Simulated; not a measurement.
# Straining Selenium (P3_121, 3 atoms a cell): density functionals against G0W0

Wanted: gap changes of Selenium (P3_121, 3 atoms a cell) under several strains (per length; ions relaxed at each).

Program: an electronic-structure code. Level of theory: a semilocal functional, HSE06 and G0W0, plane waves, PAW. Results are calculated unless marked as measured.

Report form: the programs' logs are mostly left out.

## Step 1: The starting structure

The structure is trigonal, space group P3_121 (No. 152). The conventional cell has a = 4.366 Å, b = 4.366 Å, c = 4.954 Å, α = 90.00°, β = 90.00°, γ = 120.00°. Nearest to Se lie 2 Se at 2.37 Å.

The start is a cell from the Crystallography Open Database.

## Step 2: Unstrained: relaxing the ions

Gaps follow bond lengths, so the structure is brought to rest first.

This step: DFT, PBE, plane waves, PAW; PAW set soft_1.

input.yaml

```yaml
crystal:
  lattice:
    - [4.3662, 0.0, 0.0]
    - [-2.1831, 3.781240118, 0.0]
    - [0.0, 0.0, 4.9536]
  atoms:
    - { symbol: Se, position: [0.2254, 0.0, 0.3333333333] }
    - { symbol: Se, position: [0.0, 0.2254, 0.6666666667] }
    - { symbol: Se, position: [0.7746, 0.7746, 0.0] }
kpoints:
  mp_grid: { grid: [6, 6, 4] }
hamiltonian:
  xc: pbe
  pseudopotentials: { kind: paw, paw: { folder: soft_1 } }
scf:
  occupations: { method: fermi_dirac, width: 0.02 }
relax:
  f_tol: 0.01
```

Run with:

```bash
> dft run input.yaml --threads 3 --pin off --max-ram 92160MiB --backend cuda --events-out ev --progress --plain --runs-dir out --devices 1 --max-vram 13GiB
```

It took 8.2 s on 1 × NVIDIA H100 80GB HBM3 (shared by 6 runs) with 3 threads of AMD EPYC 7R13 (Zen 3), shared host; peak memory 0.95 GiB; 4.2 s of CPU time.

Relaxation path:

```csv
step,energy less that of the first step (eV),largest force component (eV/Å)
1,0.0000,0.4019
2,-0.0154,0.0439
3,-0.0156,0.0020
4,-0.0156,0.0020
```

Forces are held to the 6 operations that the run works with; a distortion that breaks them can't arise in this run.

The atoms that moved most (Å):

```csv
atom,dx,dy,dz,length
Se3,-0.013,-0.023,0.000,0.026
Se1,0.026,0.000,0.000,0.026
Se2,-0.013,0.023,0.000,0.026
```

The relaxed structure:

```
Se
1.0
     4.36620    0.00000    0.00000
    -2.18310    3.78124    0.00000
     0.00000    0.00000    4.95360
Se
3
Direct
  0.23147 0.00000 0.33333
  0.00000 0.23147 0.66667
  0.76853 0.76853 0.00000
```

## Step 3: Unstrained: PBE

input.yaml

```yaml
crystal:
  lattice:
    - [4.3662, 0.0, 0.0]
    - [-2.1831, 3.781240118, 0.0]
    - [0.0, 0.0, 4.9536]
  atoms:
    - { symbol: Se, position: [0.2314655248, 0.0, 0.3333333333] }
    - { symbol: Se, position: [0.0, 0.2314655248, 0.6666666667] }
    - { symbol: Se, position: [0.7685344752, 0.7685344752, 0.0] }
kpoints:
  mp_grid: { grid: [6, 6, 6] }
  band_path:
    path:
      - [0.0, 0.0, 0.0]
      - [0.5, 0.0, 0.0]
      - [0.33333333, 0.33333333, 0.0]
      - [0.0, 0.0, 0.5]
      - [0.5, 0.0, 0.5]
      - [0.33333333, 0.33333333, 0.5]
      - [0.349999997, 0.299999997, 0.5]
    npoints: 1
hamiltonian:
  xc: pbe
  pseudopotentials: { kind: paw, paw: { folder: soft_1 } }
scf:
  occupations: { method: fermi_dirac, width: 0.02 }
  n_extra_bands: 5
output:
  eigenvalues: true
  forces: true
  stress: true
```

The job ended after 7 s (1 × NVIDIA H100 80GB HBM3 (shared by 6 runs) with 3 threads; peak memory 0.92 GiB).

Numbers from this step:

```
pressure             : 1.255 GPa
gap                  : 1.017 eV
valence top at       : L
conduction bottom at : H
least direct gap     : 1.220 eV
```

The gap is indirect, with the least direct gap 0.20 eV higher.

## Step 4: Unstrained: G0W0

G0W0 replaces the xc potential by the self-energy, built once from these orbitals. Only a window of levels is corrected, while the sums run over the empty bands that the input names. This step takes PAW set soft_1 files.

This step: G0W0 on PBE, plane waves, PAW; PAW set soft_1.

input.yaml, the sections that differ from step 3:

```yaml
kpoints:
  mp_grid: { grid: [6, 6, 4] }
scf:
  occupations: { method: fixed }
gw:
  n_empty_bands: 307
  ecut_chi: 140
  qp_bands: [v2, c2]
  qp_kpoints: band_edges
  screening: { model: contour_deformation }
# crystal, hamiltonian: as in step 3
# output: removed
```

Wall time 50 s (1 × NVIDIA H100 80GB HBM3 (shared by 6 runs) with 3 threads); peak memory 1.6 GiB.

Numbers from this step:

```
bands summed                                 : 331
RPA ε∞ on this mesh (eigenvalues)            : 10.12, 10.12, 14.43
plane waves in the screening matrix          : 303
q-points in the mesh                         : 144
G0W0 gap on the mesh                         : 1.604 eV
k of the valence top                         : 0, -0.5, -0.5
k of the conduction bottom                   : 0, 0, -0.5
starting gap on the mesh                     : 1.017 eV
Z at the valence top                         : 0.7352
Z at the conduction bottom                   : 0.7475
least direct G0W0 gap on the computed points : 1.932 eV
```

The gap on the mesh goes from 1.02 eV to 1.60 eV, a correction of +0.59 eV. Between the two edge states, bare exchange in place of the xc potential would open the gap by 5.29 eV, and correlation takes back 4.72 eV.

## Step 5: Unstrained: HSE06

HSE06 mixes in a quarter of exact exchange at short range. Exchange couples all pairs of k points, which makes a full band path dear, so levels are read on the mesh and at chosen points.

This step: DFT, HSE06, plane waves, PAW; PAW set soft_1.

input.yaml

```yaml
crystal:
  lattice:
    - [4.3662, 0.0, 0.0]
    - [-2.1831, 3.781240118, 0.0]
    - [0.0, 0.0, 4.9536]
  atoms:
    - { symbol: Se, position: [0.2314655248, 0.0, 0.3333333333] }
    - { symbol: Se, position: [0.0, 0.2314655248, 0.6666666667] }
    - { symbol: Se, position: [0.7685344752, 0.7685344752, 0.0] }
kpoints:
  mp_grid: { grid: [6, 6, 4] }
  band_path:
    path:
      - [0.0, 0.0, 0.0]
      - [0.5, 0.0, 0.0]
      - [0.33333333, 0.33333333, 0.0]
      - [0.0, 0.0, 0.5]
      - [0.5, 0.0, 0.5]
      - [0.33333333, 0.33333333, 0.5]
      - [0.349999997, 0.299999997, 0.5]
    npoints: 1
hamiltonian:
  xc: hse06
  pseudopotentials: { kind: paw, paw: { folder: soft_1 } }
scf:
  occupations: { method: fixed }
  n_extra_bands: 5
output:
  eigenvalues: true
```

It took 23 s on 1 × NVIDIA H100 80GB HBM3 (shared by 6 runs) with 3 threads; peak memory 1.3 GiB; 33 s of CPU time.

This step gave:

```
gap                     : 1.747 eV
valence top at          : L
conduction bottom at    : A
least direct gap        : 2.011 eV
exact-exchange fraction : 0.25
```

The gap stands +0.73 eV against PBE, and the conduction bottom moves to (0.000, 0.000, 0.500).

## Step 6: Hydrostatic +2.0 %: relaxing the ions

This step: DFT, PBE, plane waves, PAW; PAW set soft_1.

The cell differs from the one that the last finished run ended in (a 4.366 → 4.454 Å, b 4.366 → 4.454 Å, c 4.954 → 5.053 Å).

input.yaml

```yaml
crystal:
  lattice:
    - [4.453524, 0.0, 0.0]
    - [-2.226762, 3.8568649204, 0.0]
    - [0.0, 0.0, 5.052672]
  atoms:
    - { symbol: Se, position: [0.2314655248, 0.0, 0.3333333333] }
    - { symbol: Se, position: [0.0, 0.2314655248, 0.6666666667] }
    - { symbol: Se, position: [0.7685344752, 0.7685344752, 0.0] }
kpoints:
  mp_grid: { grid: [6, 6, 4] }
hamiltonian:
  xc: pbe
  pseudopotentials: { kind: paw, paw: { folder: soft_1 } }
scf:
  occupations: { method: fermi_dirac, width: 0.02 }
relax:
  f_tol: 0.01
```

The job ended after 7.3 s (1 × NVIDIA H100 80GB HBM3 (shared by 6 runs) with 3 threads; peak memory 0.95 GiB; 5.4 s of CPU time).

Step by step:

```csv
step,energy less that of the first step (eV),largest force component (eV/Å)
1,0.0000,0.5067
2,-0.0312,0.0175
3,-0.0312,0.0171
4,-0.0312,0.0008
```

The run keeps the 6 symmetry operations that it works with, so distortions that break them were not tested.

The atoms that moved most (Å):

```csv
atom,dx,dy,dz,length
Se1,-0.039,0.000,0.000,0.039
Se2,0.020,-0.034,0.000,0.039
Se3,0.020,0.034,0.000,0.039
```

Final coordinates:

```xyz
3
Lattice="4.4535 0.0000 0.0000 -2.2268 3.8569 0.0000 0.0000 0.0000 5.0527" Properties=species:S:1:pos:R:3 pbc="T T T"
Se    0.9917    0.0000    1.6842
Se   -0.4958    0.8588    3.3684
Se    1.7309    2.9981    0.0000
```

## Step 7: Hydrostatic +2.0 %: PBE

input.yaml

```yaml
crystal:
  lattice:
    - [4.453524, 0.0, 0.0]
    - [-2.226762, 3.8568649204, 0.0]
    - [0.0, 0.0, 5.052672]
  atoms:
    - { symbol: Se, position: [0.2226665723, 0.0, 0.3333333333] }
    - { symbol: Se, position: [0.0, 0.2226665723, 0.6666666667] }
    - { symbol: Se, position: [0.7773334277, 0.7773334277, 0.0] }
kpoints:
  mp_grid: { grid: [6, 6, 6] }
  band_path:
    path:
      - [0.0, 0.0, 0.0]
      - [0.5, 0.0, 0.0]
      - [0.33333333, 0.33333333, 0.0]
      - [0.0, 0.0, 0.5]
      - [0.5, 0.0, 0.5]
      - [0.33333333, 0.33333333, 0.5]
      - [0.349999997, 0.299999997, 0.5]
    npoints: 1
hamiltonian:
  xc: pbe
  pseudopotentials: { kind: paw, paw: { folder: soft_1 } }
scf:
  occupations: { method: fermi_dirac, width: 0.02 }
  n_extra_bands: 5
output:
  eigenvalues: true
  forces: true
  stress: true
```

Elapsed: 4.5 s, on 1 × NVIDIA H100 80GB HBM3 (shared by 6 runs) with 3 threads; peak memory 0.94 GiB.

Numbers from this step:

```yaml
pressure: 0.1669 GPa
gap: 0.9624 eV
valence_top_at: L
conduction_bottom_at: H
least_direct_gap: 1.128 eV
```

The gap is indirect, with the least direct gap 0.17 eV higher.

## Step 8: Hydrostatic +2.0 %: G0W0

This step: G0W0 on PBE, plane waves, PAW; PAW set soft_1.

input.yaml, the sections that differ from step 7:

```yaml
kpoints:
  mp_grid: { grid: [6, 6, 4] }
scf:
  occupations: { method: fixed }
gw:
  n_empty_bands: 307
  ecut_chi: 140
  qp_bands: [v2, c2]
  qp_kpoints: band_edges
  screening: { model: contour_deformation }
# crystal, hamiltonian: as in step 7
# output: removed
```

Elapsed: 47 s, on 1 × NVIDIA H100 80GB HBM3 (shared by 6 runs) with 3 threads; peak memory 1.7 GiB.

Numbers from this step:

* bands summed: 331
* RPA ε∞ on this mesh (eigenvalues): 8.652, 8.652, 13.55
* plane waves in the screening matrix: 339
* G0W0 gap on the mesh: 1.655 eV
* k of the valence top: 0, -0.5, -0.5
* k of the conduction bottom: 0.3333, 0.3333, -0.5
* starting gap on the mesh: 0.9625 eV
* least direct G0W0 gap on the computed points: 1.879 eV

The gap on the mesh goes from 0.96 eV to 1.65 eV, a correction of +0.69 eV. Between the two edge states, bare exchange in place of the xc potential would open the gap by 5.35 eV, and correlation takes back 4.66 eV.

## Step 9: Hydrostatic +2.0 %: HSE06

This step: DFT, HSE06, plane waves, PAW; PAW set soft_1.

input.yaml

```yaml
crystal:
  lattice:
    - [4.453524, 0.0, 0.0]
    - [-2.226762, 3.8568649204, 0.0]
    - [0.0, 0.0, 5.052672]
  atoms:
    - { symbol: Se, position: [0.2226665723, 0.0, 0.3333333333] }
    - { symbol: Se, position: [0.0, 0.2226665723, 0.6666666667] }
    - { symbol: Se, position: [0.7773334277, 0.7773334277, 0.0] }
kpoints:
  mp_grid: { grid: [6, 6, 4] }
  band_path:
    path:
      - [0.0, 0.0, 0.0]
      - [0.5, 0.0, 0.0]
      - [0.33333333, 0.33333333, 0.0]
      - [0.0, 0.0, 0.5]
      - [0.5, 0.0, 0.5]
      - [0.33333333, 0.33333333, 0.5]
      - [0.349999997, 0.299999997, 0.5]
    npoints: 1
hamiltonian:
  xc: hse06
  pseudopotentials: { kind: paw, paw: { folder: soft_1 } }
scf:
  occupations: { method: fixed }
  n_extra_bands: 5
output:
  eigenvalues: true
```

Elapsed: 35 s, on 1 × NVIDIA H100 80GB HBM3 (shared by 6 runs) with 3 threads; peak memory 1.3 GiB.

This step gave:

| Quantity | Value |
| --- | --- |
| gap | 1.720 eV |
| valence top at | L |
| conduction bottom at | H |
| least direct gap | 1.924 eV |

The gap stands +0.76 eV against PBE.

## Step 10: Hydrostatic +2.0 %: relaxing the ions

This step: DFT, PBE, plane waves, PAW; PAW set soft_1.

input.yaml

```yaml
crystal:
  lattice:
    - [4.453524, 0.0, 0.0]
    - [-2.226762, 3.8568649204, 0.0]
    - [0.0, 0.0, 5.052672]
  atoms:
    - { symbol: Se, position: [0.2314655248, 0.0, 0.3333333333] }
    - { symbol: Se, position: [0.0, 0.2314655248, 0.6666666667] }
    - { symbol: Se, position: [0.7685344752, 0.7685344752, 0.0] }
kpoints:
  mp_grid: { grid: [6, 6, 4] }
hamiltonian:
  xc: pbe
  pseudopotentials: { kind: paw, paw: { folder: soft_1 } }
scf:
  occupations: { method: fermi_dirac, width: 0.02 }
relax:
  f_tol: 0.01
```

Wall time 4 s (1 × NVIDIA H100 80GB HBM3 (shared by 6 runs) with 3 threads); peak memory 0.95 GiB; 3.4 s of CPU time.

The steps of the relaxation:

```csv
step,energy less that of the first step (eV),largest force component (eV/Å)
1,0.0000,0.5067
2,-0.0312,0.0175
3,-0.0312,0.0171
4,-0.0312,0.0008
```

Forces are held to the 6 operations that the run works with; a distortion that breaks them can't arise in this run.

The atoms that moved most (Å):

```csv
atom,dx,dy,dz,length
Se1,-0.039,0.000,0.000,0.039
Se2,0.020,-0.034,0.000,0.039
Se3,0.020,0.034,0.000,0.039
```

Final coordinates:

```xyz
3
Lattice="4.4535 0.0000 0.0000 -2.2268 3.8569 0.0000 0.0000 0.0000 5.0527" Properties=species:S:1:pos:R:3 pbc="T T T"
Se    0.9917    0.0000    1.6842
Se   -0.4958    0.8588    3.3684
Se    1.7309    2.9981    0.0000
```

## Step 11: Hydrostatic +2.0 %: PBE

input.yaml

```yaml
crystal:
  lattice:
    - [4.453524, 0.0, 0.0]
    - [-2.226762, 3.8568649204, 0.0]
    - [0.0, 0.0, 5.052672]
  atoms:
    - { symbol: Se, position: [0.2226665723, 0.0, 0.3333333333] }
    - { symbol: Se, position: [0.0, 0.2226665723, 0.6666666667] }
    - { symbol: Se, position: [0.7773334277, 0.7773334277, 0.0] }
kpoints:
  mp_grid: { grid: [6, 6, 6] }
  band_path:
    path:
      - [0.0, 0.0, 0.0]
      - [0.5, 0.0, 0.0]
      - [0.33333333, 0.33333333, 0.0]
      - [0.0, 0.0, 0.5]
      - [0.5, 0.0, 0.5]
      - [0.33333333, 0.33333333, 0.5]
      - [0.349999997, 0.299999997, 0.5]
    npoints: 1
hamiltonian:
  xc: pbe
  pseudopotentials: { kind: paw, paw: { folder: soft_1 } }
scf:
  occupations: { method: fermi_dirac, width: 0.02 }
  n_extra_bands: 5
output:
  eigenvalues: true
  forces: true
  stress: true
```

Run time: 4 s. Hardware: 1 × NVIDIA H100 80GB HBM3 (shared by 6 runs) with 3 threads; peak memory 0.94 GiB.

This step gave:

| Item | Value |
| --- | --- |
| pressure | 0.1669 GPa |
| gap | 0.9624 eV |
| valence top at | L |
| conduction bottom at | H |
| least direct gap | 1.128 eV |

The gap is 0.962 eV, as in the run before at this level.

## Step 12: Hydrostatic +2.0 %: G0W0

This step: G0W0 on PBE, plane waves, PAW; PAW set soft_1.

input.yaml, the sections that differ from step 11:

```yaml
kpoints:
  mp_grid: { grid: [6, 6, 4] }
scf:
  occupations: { method: fixed }
gw:
  n_empty_bands: 307
  ecut_chi: 140
  qp_bands: [v2, c2]
  qp_kpoints: band_edges
  screening: { model: contour_deformation }
# crystal, hamiltonian: as in step 11
# output: removed
```

The job ended after 60 s (1 × NVIDIA H100 80GB HBM3 (shared by 6 runs) with 3 threads; peak memory 1.7 GiB).

This step gave:

- bands summed: 331
- RPA ε∞ on this mesh (eigenvalues): 8.652, 8.652, 13.55
- plane waves in the screening matrix: 339
- G0W0 gap on the mesh: 1.655 eV
- k of the valence top: 0, -0.5, -0.5
- k of the conduction bottom: 0.3333, 0.3333, -0.5
- starting gap on the mesh: 0.9625 eV
- least direct G0W0 gap on the computed points: 1.879 eV

Against the run with 6×6×4 mesh, 307 empty bands, screening to 140 eV, PAW set soft_1 files, the gap moves by +0.000 eV.

## Step 13: Hydrostatic +2.0 %: HSE06

This step: DFT, HSE06, plane waves, PAW; PAW set soft_1.

input.yaml

```yaml
crystal:
  lattice:
    - [4.453524, 0.0, 0.0]
    - [-2.226762, 3.8568649204, 0.0]
    - [0.0, 0.0, 5.052672]
  atoms:
    - { symbol: Se, position: [0.2226665723, 0.0, 0.3333333333] }
    - { symbol: Se, position: [0.0, 0.2226665723, 0.6666666667] }
    - { symbol: Se, position: [0.7773334277, 0.7773334277, 0.0] }
kpoints:
  mp_grid: { grid: [6, 6, 4] }
  band_path:
    path:
      - [0.0, 0.0, 0.0]
      - [0.5, 0.0, 0.0]
      - [0.33333333, 0.33333333, 0.0]
      - [0.0, 0.0, 0.5]
      - [0.5, 0.0, 0.5]
      - [0.33333333, 0.33333333, 0.5]
      - [0.349999997, 0.299999997, 0.5]
    npoints: 1
hamiltonian:
  xc: hse06
  pseudopotentials: { kind: paw, paw: { folder: soft_1 } }
scf:
  occupations: { method: fixed }
  n_extra_bands: 5
output:
  eigenvalues: true
```

Wall time 30 s (1 × NVIDIA H100 80GB HBM3 (shared by 6 runs) with 3 threads); peak memory 1.3 GiB.

This step gave:

```
gap                  : 1.720 eV
valence top at       : L
conduction bottom at : H
least direct gap     : 1.924 eV
```

The gap stands +0.76 eV against PBE.

## Step 14: Uniaxial along z -1.0 %: relaxing the ions

This step: DFT, PBE, plane waves, PAW; PAW set soft_1.

The cell differs from the one that the last finished run ended in (a 4.454 → 4.366 Å, b 4.454 → 4.366 Å, c 5.053 → 4.904 Å).

input.yaml

```yaml
crystal:
  lattice:
    - [4.3662, 0.0, 0.0]
    - [-2.1831, 3.781240118, 0.0]
    - [0.0, 0.0, 4.904064]
  atoms:
    - { symbol: Se, position: [0.2314655248, 0.0, 0.3333333333] }
    - { symbol: Se, position: [0.0, 0.2314655248, 0.6666666667] }
    - { symbol: Se, position: [0.7685344752, 0.7685344752, 0.0] }
kpoints:
  mp_grid: { grid: [6, 6, 4] }
hamiltonian:
  xc: pbe
  pseudopotentials: { kind: paw, paw: { folder: soft_1 } }
scf:
  occupations: { method: fermi_dirac, width: 0.02 }
relax:
  f_tol: 0.01
```

Run time: 6 s. Hardware: 1 × NVIDIA H100 80GB HBM3 (shared by 6 runs) with 3 threads; peak memory 0.95 GiB; 4.7 s of CPU time.

Step by step:

```csv
step,energy less that of the first step (eV),largest force component (eV/Å)
1,0.0000,0.1076
2,-0.0012,0.0139
3,-0.0012,0.0002
```

The run keeps the 6 symmetry operations that it works with, so distortions that break them were not tested.

Final coordinates:

```cif
data_structure
_symmetry_space_group_name_H-M 'P 1'
_symmetry_Int_Tables_number 1
_cell_length_a 4.3662
_cell_length_b 4.3662
_cell_length_c 4.9041
_cell_angle_alpha 90.000
_cell_angle_beta 90.000
_cell_angle_gamma 120.000
_cell_volume 80.96
loop_
_atom_site_label
_atom_site_type_symbol
_atom_site_fract_x
_atom_site_fract_y
_atom_site_fract_z
_atom_site_occupancy
Se1 Se 0.23322 0.00000 0.33333 1
Se2 Se 0.00000 0.23322 0.66667 1
Se3 Se 0.76678 0.76678 0.00000 1
```

## Step 15: Uniaxial along z -1.0 %: PBE

input.yaml

```yaml
crystal:
  lattice:
    - [4.3662, 0.0, 0.0]
    - [-2.1831, 3.781240118, 0.0]
    - [0.0, 0.0, 4.904064]
  atoms:
    - { symbol: Se, position: [0.2332172548, 0.0, 0.3333333333] }
    - { symbol: Se, position: [0.0, 0.2332172548, 0.6666666667] }
    - { symbol: Se, position: [0.7667827452, 0.7667827452, 0.0] }
kpoints:
  mp_grid: { grid: [6, 6, 6] }
  band_path:
    path:
      - [0.0, 0.0, 0.0]
      - [0.5, 0.0, 0.0]
      - [0.33333333, 0.33333333, 0.0]
      - [0.0, 0.0, 0.5]
      - [0.5, 0.0, 0.5]
      - [0.33333333, 0.33333333, 0.5]
      - [0.349999997, 0.299999997, 0.5]
    npoints: 1
hamiltonian:
  xc: pbe
  pseudopotentials: { kind: paw, paw: { folder: soft_1 } }
scf:
  occupations: { method: fermi_dirac, width: 0.02 }
  n_extra_bands: 5
output:
  eigenvalues: true
  forces: true
  stress: true
```

Elapsed: 6.6 s, on 1 × NVIDIA H100 80GB HBM3 (shared by 6 runs) with 3 threads; peak memory 0.94 GiB; 6.8 s of CPU time.

This step gave:

```yaml
pressure: 1.603 GPa
gap: 0.9346 eV
valence_top_at: L
conduction_bottom_at: A
least_direct_gap: 1.312 eV
```

The gap is indirect, with the least direct gap 0.38 eV higher.

(Part 1 of 2 ends here.)

[Paths, hosts, dates, memory and timing lines, banners, echoed tables and standing remarks are left out of the program output.]

[Logs are printed without paths, hosts, clocks, repeated set-up lines and the standing remarks that a program may print on its own settings, such as how far it seeks lower states.]

[Runs of the session that timed out or met a known fault of the program may be left out.]

[Cells called generated may have been cut or substituted from an entry of the Crystallography Open Database or the Materials Project.]

[Hosts, paths, dates, database ids (printed as entryN), source tags and the programs' standing remarks are cut or masked in the printed files.]
